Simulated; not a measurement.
## The hydrogen on a lattice site H_Br in Na3BrO (Pm-3m) at charge 0

Wanted: the geometry of H_Br at charge 0 in Na3BrO (Pm-3m), and the states that it brings. We take a cell of 60 host atoms with 1 Br taken out and 1 H put in.

Main program and level: unnamed code; plane-wave PAW DFT, PBEsol; relaxation and single points of a defect supercell.

**1. Set-up**

The cell holds 60 atoms: 36 Na, 11 Br, 12 O and 1 H. Cell: a = 10.156 Å, b = 12.847 Å, c = 9.084 Å, α = 90.0°, β = 90.0°, γ = 108.4°. It derives from Na3BrO (space group Pm-3m). Nearest the centre at fractional (0.667, 0.667, 0.500): H57 at 0.00 Å, Na36 at 3.21 Å, Na51 at 3.21 Å, Na52 at 3.21 Å, Na32 at 3.21 Å, Na24 at 3.21 Å, Na33 at 3.21 Å, Na48 at 3.21 Å.

The host's dielectric constants go in as inputs: 3.26 for the electrons alone, 9.40 with the ions, from a response run on this crystal (DFPT, PBEsol) at that run's own cell.

The cell's shortest repeat is 9.1 Å.

**2. Geometry, PBEsol**

Random displacements of about 0.05 Å break the site symmetry at the start, so that the relaxation can reach a distorted minimum if there is one. Forces are taken at one point at (¼, ¼, ¼).

Contents of q0.relax/input.yaml:

```yaml
crystal:
  lattice:
    - [9.08406599, 4.54203299, 0.0]
    - [-9.08406599, 9.08406599, 0.0]
    - [0.0, 0.0, 9.08406599]
  atoms:
    - { symbol: Na, position: [0.16666667, 0.16666667, 0.25] }
    - { symbol: Na, position: [0.5, 0.0, 0.25] }
    - { symbol: Na, position: [0.83333333, 0.33333333, 0.25] }
    - { symbol: Na, position: [0.16666667, 0.41666667, 0.25] }
    - { symbol: Na, position: [0.5, 0.25, 0.25] }
    - { symbol: Na, position: [0.83333333, 0.08333333, 0.25] }
    - { symbol: Na, position: [0.0, 0.25, 0.0] }
    - { symbol: Na, position: [0.33333333, 0.08333333, 0.0] }
    - { symbol: Na, position: [0.66666667, 0.41666667, 0.0] }
    - { symbol: Br, position: [0.0, 0.0, 0.0] }
    - { symbol: Br, position: [0.33333333, 0.33333333, 0.0] }
    - { symbol: Br, position: [0.66666667, 0.16666667, 0.0] }
    - { symbol: O, position: [0.0, 0.25, 0.25] }
    - { symbol: O, position: [0.33333333, 0.08333333, 0.25] }
    - { symbol: O, position: [0.66666667, 0.41666667, 0.25] }
    - { symbol: Na, position: [0.16666667, 0.16666667, 0.75] }
    - { symbol: Na, position: [0.5, 0.0, 0.75] }
    - { symbol: Na, position: [0.83333333, 0.33333333, 0.75] }
    - { symbol: Na, position: [0.16666667, 0.41666667, 0.75] }
    - { symbol: Na, position: [0.5, 0.25, 0.75] }
    - { symbol: Na, position: [0.83333333, 0.08333333, 0.75] }
    - { symbol: Na, position: [0.0, 0.25, 0.5] }
    - { symbol: Na, position: [0.33333333, 0.08333333, 0.5] }
    - { symbol: Na, position: [0.66666667, 0.41666667, 0.5] }
    - { symbol: Br, position: [0.0, 0.0, 0.5] }
    - { symbol: Br, position: [0.33333333, 0.33333333, 0.5] }
    - { symbol: Br, position: [0.66666667, 0.16666667, 0.5] }
    - { symbol: O, position: [0.0, 0.25, 0.75] }
    - { symbol: O, position: [0.33333333, 0.08333333, 0.75] }
    - { symbol: O, position: [0.66666667, 0.41666667, 0.75] }
    - { symbol: Na, position: [0.16666667, 0.66666667, 0.25] }
    - { symbol: Na, position: [0.5, 0.5, 0.25] }
    - { symbol: Na, position: [0.83333333, 0.83333333, 0.25] }
    - { symbol: Na, position: [0.16666667, 0.91666667, 0.25] }
    - { symbol: Na, position: [0.5, 0.75, 0.25] }
    - { symbol: Na, position: [0.83333333, 0.58333333, 0.25] }
    - { symbol: Na, position: [0.0, 0.75, 0.0] }
    - { symbol: Na, position: [0.33333333, 0.58333333, 0.0] }
    - { symbol: Na, position: [0.66666667, 0.91666667, 0.0] }
    - { symbol: Br, position: [0.0, 0.5, 0.0] }
    - { symbol: Br, position: [0.33333333, 0.83333333, 0.0] }
    - { symbol: Br, position: [0.66666667, 0.66666667, 0.0] }
    - { symbol: O, position: [0.0, 0.75, 0.25] }
    - { symbol: O, position: [0.33333333, 0.58333333, 0.25] }
    - { symbol: O, position: [0.66666667, 0.91666667, 0.25] }
    - { symbol: Na, position: [0.16666667, 0.66666667, 0.75] }
    - { symbol: Na, position: [0.5, 0.5, 0.75] }
    - { symbol: Na, position: [0.83333333, 0.83333333, 0.75] }
    - { symbol: Na, position: [0.16666667, 0.91666667, 0.75] }
    - { symbol: Na, position: [0.5, 0.75, 0.75] }
    - { symbol: Na, position: [0.83333333, 0.58333333, 0.75] }
    - { symbol: Na, position: [0.0, 0.75, 0.5] }
    - { symbol: Na, position: [0.33333333, 0.58333333, 0.5] }
    - { symbol: Na, position: [0.66666667, 0.91666667, 0.5] }
    - { symbol: Br, position: [0.0, 0.5, 0.5] }
    - { symbol: Br, position: [0.33333333, 0.83333333, 0.5] }
    - { symbol: H, position: [0.66666667, 0.66666667, 0.5] }
    - { symbol: O, position: [0.0, 0.75, 0.75] }
    - { symbol: O, position: [0.33333333, 0.58333333, 0.75] }
    - { symbol: O, position: [0.66666667, 0.91666667, 0.75] }
  host:
    repeats: [1, 2, 2]
    atoms:
      - { symbol: Na, position: [0.16666667, 0.33333333, 0.5] }
      - { symbol: Na, position: [0.5, 0.0, 0.5] }
      # ... 13 more atoms of the perfect host
basis:
  ecutwfc: 420
  xc_grid: 2
hamiltonian:
  xc: pbesol
kpoints:
  mp_grid: { grid: [1, 1, 1], shift: [0.25, 0.25, 0.25] }
scf:
  occupations: { method: fixed }
  max_iter: 60
output:
  forces: true
  charged_corrections:
    epsilon: 3.26
    static_epsilon: 9.4
    defect_position: [0.666667, 0.666667, 0.5]
relax:
  f_tol: 0.02
  max_steps: 80
  random_displacement: { amplitude: 0.05, seed: 7696 }
checkpoint:
  write: "../q0.relax.run"
  compress: false
  write_wavefunctions: true
  write_every: 100000
```

On the command line:

```console
dft run input.yaml --threads 4 --pin off --max-ram 7536MiB --backend cpu --events-out ev --progress --plain --runs-dir out
```

Numbers of over 12 decimals in the logs are rounded to 6 here.

The program printed:

```text
[... repeated set-up lines and file paths are left out, and long positions are rounded to six places ...]
Engine: dft, x86_64-unknown-linux-gnu
Pseudopotentials: kind: paw
Pseudopotential: Na, paw, valence charge 9, recommended cutoff 420 eV (normal), Na.paw
Pseudopotential: Br, paw, valence charge 7, recommended cutoff 420 eV (normal), Br.paw
Pseudopotential: O, paw, valence charge 6, recommended cutoff 420 eV (normal), O.paw
Pseudopotential: H, paw, valence charge 1, recommended cutoff 420 eV (normal), H.paw
Functional definition: PBEsol
  exchange = pbesol_x
  correlation = pbesol_c
Crystal: 60 atoms, lattice volume = 1124.429 Å³
Basis set: ecut = 420 eV, 22007 PW (Γ), exchange–correlation on 144×180×128 points (8 copies of the dense FFT grid, shifted against one another)
Bands: 297, of which v1, the nominal top of the filled ones, is band 237 counted from 1 (236 counted from 0)
Symmetry: 1 space group operations
k-points: 1
Non-local potential: Na, projectors of the file, l = 0: 3, l = 1: 2, l = 2: 1
Non-local potential: Br, projectors of the file, l = 0: 2, l = 1: 2, l = 2: 2
Non-local potential: O, projectors of the file, l = 0: 2, l = 1: 2, l = 2: 1
Non-local potential: H, projectors of the file, l = 0: 2, l = 1: 1
PAW form: soft (Blöchl's): semilocal exchange-correlation on the pseudo side does not see the compensation charge
PAW frozen core: Na, regenerated for the run's functional, and the local potential with it (the file was generated under x = pbe(κ = 0.804, μ = 0.219515), c = pbe(β = 0.066725))
PAW frozen core: Br, regenerated for the run's functional, and the local potential with it (the file was generated under x = pbe(κ = 0.804, μ = 0.219515), c = pbe(β = 0.066725))
PAW frozen core: O, regenerated for the run's functional, and the local potential with it (the file was generated under x = pbe(κ = 0.804, μ = 0.219515), c = pbe(β = 0.066725))
PAW one-centre angular grid: Na, 110 points (default); XC on 64 Gauss nodes
PAW one-centre angular grid: Br, 110 points (default); XC on 64 Gauss nodes
PAW one-centre angular grid: O, 110 points (default); XC on 64 Gauss nodes
PAW one-centre angular grid: H, 110 points (default); XC on 64 Gauss nodes
Initial density: superposition of atomic densities (neutral atoms: chi_scale 0, normalization atom), corrected by the library's trained network
Initial wavefunctions: pseudopotential atomic-orbital guess
Functional: x = pbesol(κ = 0.804, μ = 0.123457), c = pbesol(β = 0.046)
SCF iter   1: F=—  HF=-90027.271304 eV  |F-HF|=—  |Δ(HF+E_count)|=         —  Δρ=6.44e-3  dr2=4.03e-1  ethr=1.77e-3  ⟨swp⟩=5.0  Hψ=848  notcnv=0  defer=58
preconditioner: auto → Resta (q_TF=auto, 2.362 Å⁻¹)  ε∞=2.2  [insulator: Δε(μ)=2.546 eV  Ē_g=20.159 eV  n_scr=252 (ndim 8)  ℏωp=22.2 eV  f_vac=0.026  ε∞_Penn≈2.2]
SCF iter   2: F=—  HF=-90027.141737 eV  |F-HF|=—  |Δ(HF+E_count)|=   1.30e-1  Δρ=2.68e-3  dr2=9.77e-2  ethr=8.50e-5  ⟨swp⟩=2.0  Hψ=411  notcnv=0  defer=58
SCF iter   3: F=—  HF=-90027.122771 eV  |F-HF|=—  |Δ(HF+E_count)|=   1.90e-2  Δρ=1.20e-3  dr2=1.59e-2  ethr=2.06e-5  ⟨swp⟩=2.0  Hψ=326  notcnv=0  defer=58
SCF iter   4: F=—  HF=-90027.120107 eV  |F-HF|=—  |Δ(HF+E_count)|=   2.66e-3  Δρ=4.46e-4  dr2=2.64e-3  ethr=3.35e-6  ⟨swp⟩=2.0  Hψ=316  notcnv=0  defer=58
SCF iter   5: F=—  HF=-90027.119080 eV  |F-HF|=—  |Δ(HF+E_count)|=   1.03e-3  Δρ=2.44e-4  dr2=6.70e-4  ethr=5.57e-7  ⟨swp⟩=2.0  Hψ=379  notcnv=0  defer=58
SCF iter   6: F=—  HF=-90027.118963 eV  |F-HF|=—  |Δ(HF+E_count)|=   1.17e-4  Δρ=3.93e-5  dr2=1.90e-5  ethr=1.41e-7  ⟨swp⟩=2.0  Hψ=324  notcnv=0  defer=58
SCF iter   7: F=-90027.118969 eV  HF=-90027.118970 eV  |F-HF|=4.15e-7  |Δ(HF+E_count)|=   6.69e-6  Δρ=1.40e-5  dr2=1.94e-6  ethr=2.11e-9  ⟨swp⟩=4.0  Hψ=812  notcnv=0
SCF 1 converged in 7 iterations: F = -90027.118969 eV  dr2 = 1.94e-6
  greatest PAW one-centre occupation: 0.999 electrons in one spin orbital (limit 2), on the Na atom at site 37 (counted from 0), in its partial waves of l = 0
relax step   1: F+E_penalty+E_count = -90027.11896940 eV  Δ(F+E_penalty+E_count) = +0.000e0 eV  max|allowed force component| = 4.257e-1 eV/Å  Δτ_max = 0.0000 Å  (7 SCF iters, dr2 threshold 1.00e-5 eV, accepted)
[... the SCF cycles and remarks between the steps are left out from here to the last step ...]
relax step   2: F+E_penalty+E_count = -90027.31060081 eV  Δ(F+E_penalty+E_count) = -1.916e-1 eV  max|allowed force component| = 2.556e-1 eV/Å  Δτ_max = 0.0781 Å  (7 SCF iters, dr2 threshold 1.13e-5 eV, accepted)
relax step   3: F+E_penalty+E_count = -90027.38106832 eV  Δ(F+E_penalty+E_count) = -7.047e-2 eV  max|allowed force component| = 7.132e-2 eV/Å  Δτ_max = 0.1270 Å  (7 SCF iters, dr2 threshold 4.08e-6 eV, accepted)
relax step   4: F+E_penalty+E_count = -90027.38904297 eV  Δ(F+E_penalty+E_count) = -7.975e-3 eV  max|allowed force component| = 2.145e-2 eV/Å  Δτ_max = 0.0242 Å  (7 SCF iters, accepted)
relax step   5: F+E_penalty+E_count = -90027.39032393 eV  Δ(F+E_penalty+E_count) = -1.281e-3 eV  max|allowed force component| = 1.729e-2 eV/Å  Δτ_max = 0.0490 Å  (7 SCF iters, accepted)
relax step   6: F+E_penalty+E_count = -90027.39172044 eV  Δ(F+E_penalty+E_count) = -1.397e-3 eV  max|allowed force component| = 2.297e-2 eV/Å  Δτ_max = 0.0569 Å  (7 SCF iters, accepted)
relax step   7: F+E_penalty+E_count = -90027.39403475 eV  Δ(F+E_penalty+E_count) = -2.314e-3 eV  max|allowed force component| = 3.360e-2 eV/Å  Δτ_max = 0.1951 Å  (8 SCF iters, accepted)
relax step   8: F+E_penalty+E_count = -90027.39531599 eV  Δ(F+E_penalty+E_count) = -1.281e-3 eV  max|allowed force component| = 1.486e-2 eV/Å  Δτ_max = 0.0737 Å  (7 SCF iters, dr2 threshold 1.13e-6 eV, accepted)
relax step   9: F+E_penalty+E_count = -90027.39531597 eV  Δ(F+E_penalty+E_count) = +2.139e-8 eV  max|allowed force component| = 1.487e-2 eV/Å  Δτ_max = 0.0000 Å  (3 SCF iters, accepted)
relax step  10: F+E_penalty+E_count = -90027.39605343 eV  Δ(F+E_penalty+E_count) = -7.375e-4 eV  max|allowed force component| = 8.677e-3 eV/Å  Δτ_max = 0.0287 Å  (7 SCF iters, accepted)
SCF iter   1: F=—  HF=-90027.402443 eV  |F-HF|=—  |Δ(HF+E_count)|=         —  Δρ=8.89e-4  dr2=1.05e-2  ethr=2.17e-5  ⟨swp⟩=5.0  Hψ=518  notcnv=0  defer=58
SCF iter   2: F=—  HF=-90027.399344 eV  |F-HF|=—  |Δ(HF+E_count)|=   3.10e-3  Δρ=4.60e-4  dr2=2.60e-3  ethr=2.22e-6  ⟨swp⟩=2.0  Hψ=353  notcnv=0  defer=58
SCF iter   3: F=—  HF=-90027.398577 eV  |F-HF|=—  |Δ(HF+E_count)|=   7.67e-4  Δρ=3.44e-4  dr2=1.28e-3  ethr=5.48e-7  ⟨swp⟩=2.0  Hψ=443  notcnv=0  defer=58
SCF iter   4: F=—  HF=-90027.398337 eV  |F-HF|=—  |Δ(HF+E_count)|=   2.41e-4  Δρ=4.49e-5  dr2=2.87e-5  ethr=2.71e-7  ⟨swp⟩=2.0  Hψ=324  notcnv=0  defer=55
SCF iter   5: F=—  HF=-90027.396510 eV  |F-HF|=—  |Δ(HF+E_count)|=   1.83e-3  Δρ=1.22e-5  dr2=1.90e-6  ethr=6.05e-9  ⟨swp⟩=2.0  Hψ=479  notcnv=0  defer=55
SCF iter   6: F=—  HF=-90027.396511 eV  |F-HF|=—  |Δ(HF+E_count)|=   1.12e-6  Δρ=1.37e-5  dr2=1.97e-6  ethr=4.01e-10  ⟨swp⟩=2.0  Hψ=441  notcnv=0  defer=55
SCF iter   7: F=-90027.396511 eV  HF=-90027.396511 eV  |F-HF|=3.78e-8  |Δ(HF+E_count)|=   3.44e-7  Δρ=2.96e-6  dr2=8.03e-8  ethr=2.11e-11  ⟨swp⟩=3.0  Hψ=870  notcnv=0
SCF 11 converged in 7 iterations: F = -90027.396511 eV  dr2 = 8.03e-8
relax step  11: F+E_penalty+E_count = -90027.39651100 eV  Δ(F+E_penalty+E_count) = -4.576e-4 eV  max|allowed force component| = 6.564e-3 eV/Å  Δτ_max = 0.0514 Å  (7 SCF iters, accepted)
NSCF: frozen V_eff on 1 k-points
the band table was solved once a step of the walk had ended and its energy, with any forces and stress, was formed, with the checks that follow a solve (1189 applications of the Hamiltonian). They found nothing against the state; [...]
SCF converged after 7 iterations
Free energy (F): -90027.396511 eV
Harris-Foulkes:  -90027.396511 eV  (|F-HF|=3.78e-8)
Internal energy: -90027.396511 eV  (E = F + TS)
E sigma→0 (E₀):  -90027.396511 eV
Fermi energy:    3.327559 eV
--- Per-component energies (eV) ---
  E_band       = -7669.484709
  E_kinetic    = 7939.750788
  E_local      = -54285.017764  (includes V_loc(G=0)·N_el)
  E_nonlocal   = 5535.952136
  E_hartree    = 19589.890701
  E_xc         = -5165.884723
  E_vxc        = -4094.517977  (∫ρ·V_xc dr)
  E_paw        = -35174.701455  (= ΣΔE_a)
  E_vpaw       = -1945.480863  (= ΣTr[D̂ρ^β])
  E_aug_tail   = 0.027355  (compensation charges beyond the density's cutoff)
  E_ewald      = -28470.820951
  E_core_change = 3.407404  (= ΣΔE_core)
  E_smearing   = -0.000000  (= −TS)
  E_closure    = -0.000000  (closes the sum)
  Σ components = -90027.396511   (vs F -90027.396511, Δ=0.00e0)
--- Forces (eV/Å), atoms counted from 1 ---
  atom   1  Na     0.00093776     0.00144458     0.00031334
  atom   2  Na     0.00317743    -0.00018671    -0.00253672
  [... 21 atoms left out ...]
  atom  24  Na     0.00372996    -0.00018617     0.00092194
  [... 7 atoms left out ...]
  atom  32  Na     0.00052357     0.00077531    -0.00377113
  atom  33  Na     0.00110014    -0.00656421     0.00320740
  [... 2 atoms left out ...]
  atom  36  Na    -0.00377235     0.00322867     0.00237058
  [... 10 atoms left out ...]
  atom  47  Na     0.00297048    -0.00171624     0.00475704
  atom  48  Na     0.00315229    -0.00492250    -0.00210099
  [... 2 atoms left out ...]
  atom  51  Na    -0.00246244     0.00127863    -0.00137803
  atom  52  Na    -0.00386064    -0.00532783    -0.00166591
  [... 1 atom left out ...]
  atom  54  Na     0.00452958    -0.00124603    -0.00304538
  [... 2 atoms left out ...]
  atom  57  H     -0.00345323     0.00571975    -0.00253585
  [... 3 atoms left out ...]
  max |Σ_I F_I| component: 8.26e-5 eV/Å
--- Band table (eV) ---
  k-point 0: bands = ["-46.6880", "-46.6660", "-46.6535", "-46.6462", [... 289 left out ...] "10.9636", "11.0228", "11.0410", "11.0759"]
--- Relaxed structure (11 steps of the walk, 11 accepted, 0 SCFs on fresh bases) ---
  F+E_penalty+E_count = -90027.39651100 eV   max|allowed force component| = 6.564e-3 eV/Å
  atoms:
    - { symbol: Na, position: [0.166754, 0.167176, 0.249934] }
    - { symbol: Na, position: [0.499424, -0.000772, 0.251243] }
    [... 21 atoms left out ...]
    - { symbol: Na, position: [0.667274, 0.417559, 0.500286] }
    [... 7 atoms left out ...]
    - { symbol: Na, position: [0.502405, 0.503358, 0.257524] }
    - { symbol: Na, position: [0.835039, 0.835047, 0.247474] }
    [... 2 atoms left out ...]
    - { symbol: Na, position: [0.835851, 0.582458, 0.247018] }
    [... 10 atoms left out ...]
    - { symbol: Na, position: [0.504004, 0.505181, 0.741161] }
    - { symbol: Na, position: [0.833954, 0.834158, 0.752054] }
    [... 2 atoms left out ...]
    - { symbol: Na, position: [0.835289, 0.582887, 0.752602] }
    - { symbol: Na, position: [0.005122, 0.751460, 0.500354] }
    [... 1 atom left out ...]
    - { symbol: Na, position: [0.666969, 0.913893, 0.500571] }
    [... 2 atoms left out ...]
    - { symbol: H, position: [0.615937, 0.661249, 0.507903] }
    [... 3 atoms left out ...]
```

The job ended after 93 s (4 threads of Intel Xeon 6975P-C (Granite Rapids), shared host; peak memory 2.1 GiB).

Step by step:

```
step  energy less that of the first step (eV)  largest force component (eV/Å)
   1                                   0.0000                          0.4257
   2                                  -0.1916                          0.2556
   3                                  -0.2621                          0.0713
   4                                  -0.2701                          0.0214
   5                                  -0.2714                          0.0173
   6                                  -0.2728                          0.0230
   7                                  -0.2751                          0.0336
   8                                  -0.2763                          0.0149
   9                                  -0.2763                          0.0149
  10                                  -0.2771                          0.0087
  11                                  -0.2775                          0.0066
```

The atoms that moved most (Å, from the sites as typed, ahead of the random displacement, the mean shift of all atoms taken out):

| atom | dx | dy | dz | length |
| --- | --- | --- | --- | --- |
| H57 | -0.406 | -0.280 | 0.068 | 0.498 |
| Na50 | 0.078 | -0.005 | -0.104 | 0.130 |
| Na53 | 0.085 | 0.087 | 0.001 | 0.121 |
| Na35 | 0.062 | -0.006 | 0.089 | 0.109 |
| Na47 | -0.005 | 0.065 | -0.084 | 0.106 |
| Na32 | -0.003 | 0.041 | 0.064 | 0.076 |
| Na39 | -0.007 | -0.052 | -0.002 | 0.053 |
| Na52 | 0.039 | 0.036 | -0.001 | 0.053 |

The largest force component ends at 0.0066 eV/Å, within the tolerance of 0.02 eV/Å. The energy fell by 0.28 eV, counted from the randomly displaced start.

Neighbours of H57 at the end:

```csv
atom,distance (Å)
Na53,2.607
Na50,2.770
Na47,2.891
Na35,2.896
Na32,3.023
Na54,3.121
Na24,3.333
Na48,3.413
```

(Continued in part 2 of 2.)

[Logs are printed without paths, hosts, clocks, repeated set-up lines and the standing remarks that a program may print on its own settings, such as how far it seeks lower states.]

[Hosts, paths, dates, database ids (printed as entryN), source tags and the programs' standing remarks are cut or masked in the printed files.]

[A defect's name tells the site on which it was built; relaxed atoms can leave that site.]

[For some hosts the program warned that the k-mesh of the response run may be too coarse for force constants and the static dielectric constant; such warnings are not shown here.]
